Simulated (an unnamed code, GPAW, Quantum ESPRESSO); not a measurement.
# Li2HfF6: valence-band photoemission

What would valence photoemission of Li2HfF6 look like, and what sets its shape?

Method: DFT, PBEsol, plane-wave PAW, default files, scalar-relativistic, in the first sound run; inputs show where later runs differ, in the unnamed code, Quantum ESPRESSO 7.5 and GPAW 26.7.0.

This is a report of a sequence of runs, with most program output left out.

## 1. The structure

It takes space group P-31m (No. 162, trigonal). The conventional cell has a = 4.975 Å, b = 4.975 Å, c = 4.645 Å, α = 90.00°, β = 90.00°, γ = 120.00°. Nearest to Hf lie 6 F at 2.02 Å. F has 1 Hf at 2.02 Å and 2 Li at 2.02 Å nearest. Nearest to Li lie 6 F at 2.02 Å. Farther neighbours and most contacts between anions are not listed.

## 2. The base run

First the ground state, then the DOS by atom and shell, which the cross sections turn into spectra. The DOS is taken on a denser mesh than the density.

File input.yaml:

```yaml
crystal:
  lattice:
    - [4.9748, 0.0, 0.0]
    - [-2.4874, 4.3083031787, 0.0]
    - [0.0, 0.0, 4.6449]
  atoms:
    - { symbol: Hf, position: [0.0, 0.0, 0.0] }
    - { symbol: F, position: [0.0, 0.6722, 0.7446] }
    - { symbol: F, position: [0.3278, 0.3278, 0.7446] }
    - { symbol: F, position: [0.6722, 0.0, 0.7446] }
    - { symbol: F, position: [0.3278, 0.0, 0.2554] }
    - { symbol: F, position: [0.6722, 0.6722, 0.2554] }
    - { symbol: F, position: [0.0, 0.3278, 0.2554] }
    - { symbol: Li, position: [0.6666666667, 0.3333333333, 0.5] }
    - { symbol: Li, position: [0.3333333333, 0.6666666667, 0.5] }
kpoints:
  mp_grid: { grid: [6, 6, 6] }
  band_path:
    path:
      - [[0.0, 0.0, 0.0], [0.5, 0.0, 0.0], [0.333333, 0.333333, 0.0], [0.0, 0.0, 0.0], [0.0, 0.0, 0.5], [0.5, 0.0, 0.5], [0.333333, 0.333333, 0.5], [0.0, 0.0, 0.5]]
      - [[0.5, 0.0, 0.5], [0.5, 0.0, 0.0]]
      - [[0.333333, 0.333333, 0.5], [0.333333, 0.333333, 0.0]]
    npoints: 10
scf:
  occupations: { method: fermi_dirac, width: 0.02 }
  n_extra_bands: 22
hamiltonian:
  xc: pbesol
  pseudopotentials: { kind: paw }
output:
  forces: true
  stress: true
  dos:
    projected: true
    de: 0.05
    e_range: [-28, 12]
    nscf_kmesh: { grid: [12, 12, 10] }
  fatbands: true
  write_density: true
  write_potential: true
  elf: true
  volumetric_format: npy
```

Command:

```bash
dft run input.yaml --threads 2 --pin off --max-ram 6144MiB --backend cpu --events-out ev --progress --plain --runs-dir out
```

Elapsed: 35 s, on 2 threads of Arm Neoverse V1, shared host; peak memory 0.72 GiB; 70 s of CPU time.

Numbers from this step:

| Quantity | Value |
| --- | --- |
| free energy | -20820.8662 eV |
| Fermi energy | 6.727 eV |
| symmetry operations | 12 |
| pressure | -1.017 GPa |
| gap on the k-mesh | 7.521 eV |
| zero of energy | valence-band maximum |
| share of occupied states in no projected shell | 0.0034 of the occupied states in the window |
| gap on the path | 7.521 eV |
| least direct gap on the path | 7.630 eV |
| valence top on path | 0 eV |

Electronic bands along the path, in eV, zero at the valence-band maximum; v1 is the highest filled band, c1 the lowest empty one:

| point | v4 | v3 | v2 | v1 |
| --- | --- | --- | --- | --- |
| Γ | -0.30 | -0.08 | -0.08 | 0.00 |
| halfway | -0.44 | -0.25 | -0.10 | -0.04 |
| M | -0.35 | -0.27 | -0.16 | -0.11 |
| halfway | -0.31 | -0.19 | -0.15 | -0.12 |
| K | -0.28 | -0.14 | -0.13 | -0.13 |
| halfway | -0.38 | -0.36 | -0.10 | -0.06 |
| Γ | -0.30 | -0.08 | -0.08 | 0.00 |
| halfway | -0.17 | -0.17 | -0.09 | -0.09 |
| A | -0.09 | -0.09 | -0.05 | -0.05 |
| halfway | -0.26 | -0.22 | -0.16 | -0.11 |
| L | -0.33 | -0.31 | -0.31 | -0.23 |
| halfway | -0.35 | -0.32 | -0.28 | -0.26 |
| H | -0.34 | -0.34 | -0.30 | -0.30 |
| halfway | -0.31 | -0.23 | -0.18 | -0.13 |
| A | -0.09 | -0.09 | -0.05 | -0.05 |
| jump to L | -0.33 | -0.31 | -0.31 | -0.23 |
| halfway | -0.34 | -0.32 | -0.18 | -0.10 |
| M | -0.35 | -0.27 | -0.16 | -0.11 |
| jump to H | -0.34 | -0.34 | -0.30 | -0.30 |
| halfway | -0.40 | -0.24 | -0.11 | -0.11 |
| K | -0.28 | -0.14 | -0.13 | -0.13 |

Of the projections kept (Hf d, Hf f, F p, not projected), the largest for each band there; the rest of the weight can lie on other orbitals:

| point | v4 | v3 | v2 | v1 |
| --- | --- | --- | --- | --- |
| Γ | F p 0.99 | F p 0.99 | F p 0.99 | F p 0.99 |
| M | F p 0.98 | F p 0.99 | F p 0.98 | F p 0.99 |
| K | F p 0.99 | F p 1.00 | F p 0.98 | F p 0.98 |
| Γ | F p 0.99 | F p 0.99 | F p 0.99 | F p 0.99 |
| A | F p 0.99 | F p 0.99 | F p 0.99 | F p 0.99 |
| L | F p 0.99 | F p 1.00 | F p 0.99 | F p 0.99 |

The DOS has structure finer than the step of the table below, so its rows give means over 1 eV, whole bins alone (the curve runs from -21.6 to 15.7 eV). Peaks (eV: height): total -19.1: 27.4, -8.6: 140, -0.1: 31.3, 7.7: 25.7; F 2p -2.5: 12.0, -1.9: 9.83, -0.7: 16.7, -0.1: 30.9; Hf 4f -8.6: 139; Hf 5d 7.7: 20.9, 11.9: 3.32; Li 2s -19.2: 0.580, 11.3: 0.692, 12.4: 0.939, 15.0: 1.02.

* holds the states left over by the projection beside any projected weight of its own, shared among the starred shells. The DOS by E, zero at the valence-band maximum; means over each step; 7 of 10 lines; values in states/eV/cell:

| E (eV) | total | F 2p | Hf 4f | Hf 5d | Li 2s | Hf 6p* | Hf 6s |
| --- | --- | --- | --- | --- | --- | --- | --- |
| -21 | 0 | 0 | 0 | 0 | 0 | 0 | 0 |
| -20 | 6.00 | 0.00906 | 1.7e-4 | 0.417 | 0.146 | 0 | 0.200 |
| -19 | 6.00 | 0.00411 | 0.0132 | 0.00958 | 0.109 | 0 | 0.00425 |
| -18 | 0 | 0 | 0 | 0 | 0 | 0 | 0 |
| -17 | 0 | 0 | 0 | 0 | 0 | 0 | 0 |
| -16 | 0 | 0 | 0 | 0 | 0 | 0 | 0 |
| -15 | 0 | 0 | 0 | 0 | 0 | 0 | 0 |
| -14 | 0 | 0 | 0 | 0 | 0 | 0 | 0 |
| -13 | 0 | 0 | 0 | 0 | 0 | 0 | 0 |
| -12 | 0 | 0 | 0 | 0 | 0 | 0 | 0 |
| -11 | 0 | 0 | 0 | 0 | 0 | 0 | 0 |
| -10 | 0 | 0 | 0 | 0 | 0 | 0 | 0 |
| -9 | 14.0 | 0.0712 | 13.9 | 2.6e-4 | 0.00194 | 3.9e-4 | 4.3e-5 |
| -8 | 0 | 0 | 0 | 0 | 0 | 0 | 0 |
| -7 | 0 | 0 | 0 | 0 | 0 | 0 | 0 |
| -6 | 0 | 0 | 0 | 0 | 0 | 0 | 0 |
| -5 | 0 | 0 | 0 | 0 | 0 | 0 | 0 |
| -4 | 0 | 0 | 0 | 0 | 0 | 0 | 0 |
| -3 | 6.33 | 5.37 | 0.00306 | 0.626 | 0.111 | 0.0188 | 0.105 |
| -2 | 7.92 | 7.04 | 0.0108 | 0.638 | 0.0516 | 0.0463 | 0.0500 |
| -1 | 12.9 | 12.4 | 0.0439 | 0.197 | 0.0661 | 0.0996 | 0.0108 |
| 0 | 8.85 | 8.74 | 0.0152 | 0.0396 | 0.00452 | 0.0156 | 0.00178 |
| 1 | 0 | 0 | 0 | 0 | 0 | 0 | 0 |
| 2 | 0 | 0 | 0 | 0 | 0 | 0 | 0 |
| 3 | 0 | 0 | 0 | 0 | 0 | 0 | 0 |
| 4 | 0 | 0 | 0 | 0 | 0 | 0 | 0 |
| 5 | 0 | 0 | 0 | 0 | 0 | 0 | 0 |
| 6 | 0 | 0 | 0 | 0 | 0 | 0 | 0 |
| 7 | 0.0633 | 0.00921 | 0 | 0.0514 | 7.5e-4 | 5.0e-4 | 4.3e-4 |
| 8 | 5.96 | 0.923 | 0 | 4.77 | 0.0468 | 0.0643 | 0.0222 |
| 9 | 0.381 | 0.0187 | 0 | 0.00421 | 0.152 | 0.00353 | 0.121 |
| 10 | 0.953 | 0.0644 | 0 | 0.0739 | 0.261 | 0.0221 | 0.361 |
| 11 | 2.54 | 0.224 | 0 | 1.21 | 0.382 | 0.0877 | 0.215 |
| 12 | 3.29 | 0.355 | 0 | 1.38 | 0.390 | 0.252 | 0.226 |
| 13 | 1.72 | 0.0919 | 0 | 0.160 | 0.314 | 0.330 | 0.137 |
| 14 | 2.18 | 0.0848 | 0 | 0.0783 | 0.301 | 0.507 | 0.175 |
| 15 | 3.34 | 0.110 | 0 | 0.0771 | 0.485 | 0.866 | 0.0580 |

Sums over each group's atoms; a table of it gives point samples, which can step over narrow peaks. Table of DOS of the group by E, zero at the valence-band maximum; values in states/eV:

| E (eV) | F2: F 2p | Hf1: Hf 4f | Hf1: Hf 5d | Li8: Li 2s | Hf1: Hf 6s | F2: F 2s | Hf1: Hf 5p |
| --- | --- | --- | --- | --- | --- | --- | --- |
| -20.0 | 0.00940 | 1.7e-4 | 0.0255 | 0.298 | 0.365 | 3.09 | 0.00998 |
| -17.5 | 0 | 0 | 0 | 0 | 0 | 0 | 0 |
| -15.0 | 0 | 0 | 0 | 0 | 0 | 0 | 0 |
| -12.5 | 0 | 0 | 0 | 0 | 0 | 0 | 0 |
| -10.0 | 0 | 0 | 0 | 0 | 0 | 0 | 0 |
| -7.5 | 0 | 0 | 0 | 0 | 0 | 0 | 0 |
| -5.0 | 0 | 0 | 0 | 0 | 0 | 0 | 0 |
| -2.5 | 8.41 | 0.00570 | 1.14 | 0.0455 | 0.144 | 0.104 | 0 |
| 0.0 | 4.79 | 0.00705 | 0.0214 | 0.00155 | 5.9e-4 | 0.00114 | 0 |
| 2.5 | 0 | 0 | 0 | 0 | 0 | 0 | 0 |
| 5.0 | 0 | 0 | 0 | 0 | 0 | 0 | 0 |
| 7.5 | 0.817 | 0 | 4.48 | 0.0471 | 0.0130 | 0.00358 | 0 |
| 10.0 | 0.0693 | 0 | 0.0687 | 0.281 | 0.397 | 0.139 | 0 |
| 12.5 | 0.169 | 0 | 0.372 | 0.569 | 0.142 | 0.0597 | 0 |
| 15.0 | 0.172 | 7.4e-5 | 0.112 | 0.792 | 0.0458 | 0.0237 | 0 |

This run's widths, added to any smearing of the DOS itself: Gaussian 0.15 eV, Lorentzian 0.2 eV. Intensity against binding energy, zero at the valence-band maximum; values in % of the maximum within 13 eV:

| binding energy (eV) | 21.2 eV | 40.8 eV | 1486.7 eV | 5950 eV | 8047.8 eV |
| --- | --- | --- | --- | --- | --- |
| 0 | 52.2 | 52.2 | 0.471 | 0.558 | 0.641 |
| 2 | 57.8 | 51.4 | 0.747 | 2.13 | 2.89 |
| 4 | 2.00 | 1.80 | 0.0864 | 0.138 | 0.167 |
| 6 | 0.405 | 0.398 | 0.197 | 0.209 | 0.216 |
| 8 | - | 0.626 | 3.76 | 3.76 | 3.77 |
| 10 | - | 0.181 | 0.654 | 0.663 | 0.669 |
| 12 | - | 0.0851 | 0.115 | 0.129 | 0.138 |
| 14 | - | 0.0657 | 0.0519 | 0.0766 | 0.0925 |
| 16 | - | 0.0760 | 0.0429 | 0.105 | 0.145 |
| 18 | - | 0.286 | 0.140 | 0.546 | 0.812 |
| 20 | - | 4.94 | 2.35 | 9.33 | 13.7 |

Maxima picked by a test of local sharpness, so broad peaks and shoulders can be missing; peaks within 0.45 eV of a curve's cut are left out. Valence peaks, by row:

| photon energy (eV) | binding energy (eV) | height (% of the maximum within 13 eV) | main shell | its share (%) |
| --- | --- | --- | --- | --- |
| 21.2 | 2.942 | 52.36 | F 2p | 80.98 |
| 21.2 | 2.542 | 62.96 | F 2p | 78.12 |
| 21.2 | 1.992 | 58.32 | F 2p | 83.1 |
| 21.2 | 0.7918 | 87.54 | F 2p | 97.17 |
| 21.2 | 0.2418 | 100 | F 2p | 98.76 |
| 40.8 | 19.69 | 15.27 | F 2s | 71.87 |
| 40.8 | 19.14 | 15.65 | F 2s | 79.91 |
| 40.8 | 8.592 | 12.23 | Hf 4f | 89.25 |
| 40.8 | 2.942 | 45.87 | F 2p | 93.24 |
| 40.8 | 2.542 | 53.87 | F 2p | 92.1 |
| 40.8 | 1.942 | 52.17 | F 2p | 94.52 |
| 40.8 | 0.7418 | 86.6 | F 2p | 99.16 |
| 40.8 | 0.2418 | 100 | F 2p | 99.61 |
| 1487 | 19.69 | 6.717 | F 2s | 93.35 |
| 1487 | 19.14 | 7.782 | F 2s | 91.82 |
| 1487 | 8.592 | 100 | Hf 4f | 99.97 |
| 5950 | 19.69 | 26.45 | F 2s | 89.14 |
| 5950 | 19.14 | 33.97 | F 2s | 79.09 |
| 5950 | 8.592 | 100 | Hf 4f | 99.91 |
| 8048 | 19.69 | 38.41 | F 2s | 88.52 |
| 8048 | 19.14 | 51.46 | F 2s | 75.31 |
| 8048 | 8.592 | 100 | Hf 4f | 99.87 |
| 8048 | 2.542 | 4.09 | Hf 5d | 73.52 |

Shapes are the site's partial DOS without matrix elements, which overweights lines from ligand s bands. The intensity by emission energy less the core level's binding energy, zero at the valence-band maximum; read off at these points; values in % of the unpolarised maximum:

| emission energy less the core level's binding energy (eV) | Hf L-beta5 | F K | F K, E along x | F K, E along y | F K, E along z |
| --- | --- | --- | --- | --- | --- |
| -21.0 | 25.0 | 0.0209 | 0.0211 | 0.0211 | 0.0205 |
| -20.0 | 31.6 | 0.0765 | 0.0852 | 0.0852 | 0.0591 |
| -19.6 | 32.2 | 0.0978 | 0.106 | 0.106 | 0.0805 |
| -19.0 | 30.1 | 0.0619 | 0.0600 | 0.0600 | 0.0658 |
| -18.0 | 22.7 | 0.0282 | 0.0282 | 0.0282 | 0.0282 |
| -17.0 | 16.2 | 0.0309 | 0.0309 | 0.0309 | 0.0309 |
| -16.0 | 12.2 | 0.0351 | 0.0351 | 0.0351 | 0.0351 |
| -15.0 | 9.98 | 0.0404 | 0.0404 | 0.0404 | 0.0404 |
| -14.0 | 8.88 | 0.0471 | 0.0471 | 0.0471 | 0.0472 |
| -13.0 | 8.56 | 0.0558 | 0.0558 | 0.0558 | 0.0559 |
| -12.0 | 8.84 | 0.0674 | 0.0673 | 0.0673 | 0.0675 |
| -11.0 | 9.69 | 0.0834 | 0.0833 | 0.0833 | 0.0837 |
| -10.0 | 11.2 | 0.109 | 0.109 | 0.109 | 0.110 |
| -9.0 | 13.6 | 0.236 | 0.234 | 0.234 | 0.241 |
| -8.0 | 17.4 | 0.222 | 0.221 | 0.221 | 0.225 |
| -7.0 | 23.3 | 0.255 | 0.254 | 0.254 | 0.257 |
| -6.0 | 32.8 | 0.387 | 0.385 | 0.385 | 0.391 |
| -5.0 | 48.3 | 0.694 | 0.688 | 0.688 | 0.707 |
| -4.0 | 71.0 | 1.83 | 1.79 | 1.79 | 1.91 |
| -3.0 | 93.9 | 41.9 | 39.6 | 39.6 | 46.4 |
| -2.3 | 100.0 | 43.0 | 41.9 | 41.9 | 45.4 |
| -2.0 | 98.8 | 49.3 | 51.6 | 51.6 | 44.8 |
| -1.0 | 82.3 | 80.9 | 83.6 | 83.6 | 75.6 |
| -0.7 | 75.4 | 87.4 | 95.9 | 95.9 | 70.4 |
| -0.2 | 63.7 | 97.0 | 89.2 | 89.2 | 113 |
| 0.0 | 59.2 | 54.6 | 47.5 | 47.5 | 68.6 |
| 1.0 | 40.3 | 2.31 | 2.24 | 2.24 | 2.44 |

Sums over each group's atoms; left-over states aren't shared out by site. Site centres, by row:

| group | element | shell | occupied states | centre of occupied part (eV) | centre up to the window's top (eV) |
| --- | --- | --- | --- | --- | --- |
| Hf1 | Hf | 6s | 0.3716 | -12.02 | 6.569 |
| Hf1 | Hf | 5p | 0.2692 | -19.16 | -19.16 |
| Hf1 | Hf | 5d | 1.928 | -6.089 | 6.239 |
| Hf1 | Hf | 4f | 14 | -8.562 | -8.562 |
| F2 | F | 2s | 10.97 | -19.18 | -17.32 |
| F2 | F | 2p | 33.64 | -1.315 | -0.7022 |
| Li8 | Li | 2s | 0.4897 | -11.24 | 8.569 |

Shapes are the site's partial DOS without matrix elements, which overweights lines from ligand s bands. Emission peaks, by row:

| line | energy (eV) | height (%) |
| --- | --- | --- |
| Hf L-beta5 | -19.64 | 32.2 |
| Hf L-beta5 | -2.292 | 100 |
| F K | -2.542 | 49.94 |
| F K | -1.942 | 50.18 |
| F K | -0.7418 | 87.79 |
| F K | -0.2418 | 100 |
| F K, E along x | -2.542 | 49.47 |
| F K, E along x | -1.942 | 52.42 |
| F K, E along x | -0.7418 | 96.11 |
| F K, E along x | -0.3418 | 95.21 |
| F K, E along y | -2.542 | 49.47 |
| F K, E along y | -1.942 | 52.42 |
| F K, E along y | -0.7418 | 96.11 |
| F K, E along y | -0.3418 | 95.21 |
| F K, E along z | -2.942 | 47.64 |
| F K, E along z | -2.492 | 51.38 |
| F K, E along z | -1.892 | 45.84 |
| F K, E along z | -0.9918 | 75.85 |
| F K, E along z | -0.1918 | 115.2 |

ELF in the ac plane at fractional y = 0.000, with atoms of Hf and F within 0.2 Å of it. It is the smooth field of the valence electrons, not physical close to the nuclei.

Ten even steps from '0' (0.01) to '9' (0.84), each cell a mean:
```
99500001574279
86200016998437
31000028978722
00000038968840
00000016999830
00000002576410
00024410011000
01479972000000
01698895000000
11696796100000
63388995000025
98448862000169
99613310010389
```
Columns run along a (5.0 Å), rows up along c (4.6 Å). Atoms in or near the plane, at fractional coordinates: Hf at (0.00, 0.00), F at (0.67, 0.74), F at (0.33, 0.26).

Electrostatic potential energy in the ac plane at fractional y = 0.000, with atoms of Hf and F within 0.2 Å of it. With pseudopotentials it is smooth inside the atoms' cores, unlike the true potential.

Ten even steps from '0' (-36 eV) to '9' (12 eV), each cell a mean:
```
00378999998510
02589999734641
56789998200575
88999998200588
99999999634899
99999999999999
99999999999999
99996799999999
89840169999999
77720049999887
24641279999753
00477899998620
10278999998510
```
Columns run along a (5.0 Å; values clipped at the 3rd and 97th percentile), rows up along c (4.6 Å). Atoms in or near the plane, at fractional coordinates: Hf at (0.00, 0.00), F at (0.67, 0.74), F at (0.33, 0.26).

Valence density in the ac plane at fractional y = 0.000, with atoms of Hf and F within 0.2 Å of it. It is the smooth field of the valence electrons, not physical close to the nuclei.

Ten steps, logarithmic in the rise over the least value, from '0' (0 e/Å³) to '9' (31 e/Å³), each cell a mean:
```
97410000111268
65200001354346
22100002576422
00000002576410
00000001354200
00000000121000
00000000000000
00023310000000
00246641000000
11257741000001
53246631000024
86423210000157
98511000000269
```
Columns run along a (5.0 Å), rows up along c (4.6 Å). Atoms in or near the plane, at fractional coordinates: Hf at (0.00, 0.00), F at (0.67, 0.74), F at (0.33, 0.26).

Recipe: projected DOS times atomic cross section and asymmetry factor (unpolarised light, 60° from the beam), occupied states only, Fermi edge at 300 K, a Lorentzian width of 0.2 eV growing by 0 eV per eV of binding energy, and a resolution of 0.15 eV. Curves are cut 10 eV under the photon energy, above any shell that the free atom's threshold puts out of reach, or at the lower edge of the window: 7.6 eV at 21.2 eV, 21.6 eV at 40.8 eV, 21.6 eV at 1486.7 eV, 21.6 eV at 5950 eV and 21.6 eV at 8047.8 eV. A star in tables and legends marks shells that hold the states left over by the projection (0.3 % of the filled ones), a stand-in for orbitals that the files don't project on. Matrix elements of the solid and inelastic losses aren't modelled, nor non-dipole terms, which matter above 3 keV.

Share of each shell in the spectrum's area (%), by photon energy:

| shell | 21.2 eV | 40.8 eV | 1486.7 eV | 5950 eV | 8047.8 eV |
| --- | --- | --- | --- | --- | --- |
| Hf 5p | 0.0 | 0.5 | 0.5 | 4.5 | 6.8 |
| Hf 5d | 8.9 | 3.4 | 1.6 | 5.7 | 6.5 |
| Hf 4f | 0.0 | 1.8 | 81.6 | 54.4 | 44.9 |
| F 2s | 0.0 | 4.7 | 13.0 | 32.5 | 38.7 |
| F 2p | 90.8 | 89.4 | 3.3 | 2.1 | 1.8 |

Cross sections used, in Mb an electron:

| shell | 21.2 eV | 40.8 eV | 1486.7 eV | 5950 eV | 8047.8 eV |
| --- | --- | --- | --- | --- | --- |
| Hf 5p | - | 1.2 | 0.0023 | 1.7e-4 | 8.9e-5 |
| Hf 5d | 4.4 | 1.1 | 1.0e-3 | 3.1e-5 | 1.2e-5 |
| Hf 4f | - | 0.078 | 0.0073 | 4.2e-5 | 1.2e-5 |
| F 2s | - | 0.25 | 0.0014 | 3.0e-5 | 1.2e-5 |
| F 2p | 2.0 | 1.6 | 1.3e-4 | 6.9e-7 | 2.1e-7 |

At this level the gap is 7.52 eV on the path.

## 3. With spin–orbit coupling

This step: DFT, PBEsol, plane-wave PAW, default files, with spin-orbit coupling (unnamed code).

Spin–orbit coupling splits and shifts levels of heavy atoms, so the bands are solved again with spinors.

input.yaml, as its differences from that of step 2:

```diff
@@ -25,6 +25,6 @@
   occupations: { method: fermi_dirac, width: 0.02 }
-  n_extra_bands: 22
+  n_extra_bands: 44
 hamiltonian:
   xc: pbesol
-  pseudopotentials: { kind: paw }
+  pseudopotentials: { kind: paw_fr }
 output:
@@ -37,6 +37,6 @@
     nscf_kmesh: { grid: [12, 12, 10] }
+    method: { smearing: { sigma: 0.08, scheme: gaussian } }
   fatbands: true
-  write_density: true
-  write_potential: true
-  elf: true
-  volumetric_format: npy
+magnetization:
+  noncollinear: true
+  spin_orbit: true
```

Run time: 9.4 min. Hardware: 2 threads; peak memory 1.9 GiB; 19 min of CPU time.

This step gave:

```
free energy                                    : -20839.0796 eV
Fermi energy                                   : 6.689 eV
pressure                                       : -1.117 GPa
gap on the k-mesh                              : 7.446 eV
share of occupied states in no projected shell : 0.0035 of the occupied states in the window
gap on the path                                : 7.446 eV
least direct gap on the path                   : 7.558 eV
```

Electronic bands along the path, in eV, zero at the valence-band maximum; v1 is the highest filled band, c1 the lowest empty one:

| point | v4 | v3 | v2 | v1 |
| --- | --- | --- | --- | --- |
| Γ | -0.06 | -0.06 | 0.00 | 0.00 |
| halfway | -0.11 | -0.11 | -0.04 | -0.04 |
| M | -0.16 | -0.16 | -0.12 | -0.12 |
| halfway | -0.15 | -0.15 | -0.12 | -0.12 |
| K | -0.13 | -0.13 | -0.13 | -0.13 |
| halfway | -0.10 | -0.10 | -0.06 | -0.06 |
| Γ | -0.06 | -0.06 | 0.00 | 0.00 |
| halfway | -0.11 | -0.11 | -0.08 | -0.08 |
| A | -0.06 | -0.06 | -0.05 | -0.05 |
| halfway | -0.16 | -0.16 | -0.11 | -0.11 |
| L | -0.31 | -0.31 | -0.23 | -0.23 |
| halfway | -0.28 | -0.28 | -0.26 | -0.26 |
| H | -0.31 | -0.31 | -0.29 | -0.29 |
| halfway | -0.19 | -0.19 | -0.13 | -0.13 |
| A | -0.06 | -0.06 | -0.05 | -0.05 |
| jump to L | -0.31 | -0.31 | -0.23 | -0.23 |
| halfway | -0.19 | -0.19 | -0.11 | -0.11 |
| M | -0.16 | -0.16 | -0.12 | -0.12 |
| jump to H | -0.31 | -0.31 | -0.29 | -0.29 |
| halfway | -0.12 | -0.12 | -0.11 | -0.11 |
| K | -0.13 | -0.13 | -0.13 | -0.13 |

Of the projections kept (Hf d, Hf f, F p, not projected), the largest for each band there; the rest of the weight can lie on other orbitals:

| point | v4 | v3 | v2 | v1 |
| --- | --- | --- | --- | --- |
| Γ | F p 0.99 | F p 0.99 | F p 0.99 | F p 0.99 |
| M | F p 0.98 | F p 0.98 | F p 0.99 | F p 0.99 |
| K | F p 0.98 | F p 0.98 | F p 0.98 | F p 0.98 |
| Γ | F p 0.99 | F p 0.99 | F p 0.99 | F p 0.99 |
| A | F p 0.99 | F p 0.99 | F p 0.99 | F p 0.99 |
| L | F p 1.00 | F p 1.00 | F p 0.99 | F p 0.99 |

Side by side:

| quantity | this run | base run | difference |
| --- | --- | --- | --- |
| gap on the path (eV) | 7.4463 | 7.5215 | -0.0752 |
| least direct gap on the path (eV) | 7.5578 | 7.6298 | -0.0720 |
| gap on the k-mesh (eV) | 7.4463 | 7.5215 | -0.0752 |

The two runs differ clearly in the gap on the path: 7.45 eV against 7.52 eV.

(Part 1 of 2 ends here.)

[Logs are printed without paths, hosts, clocks, repeated set-up lines and the standing remarks that a program may print on its own settings, such as how far it seeks lower states.]

[Hosts, paths, dates, database ids (printed as entryN), source tags and the programs' standing remarks are cut or masked in the printed files.]

[Maps of the electrostatic potential energy from the unnamed code leave out the sawtooth potential of an applied field or a dipole correction, so their vacuum need not be flat; work functions include it.]

[Peak lists hold at most the 14 tallest peaks of each spectrum; further lines can be left out.]
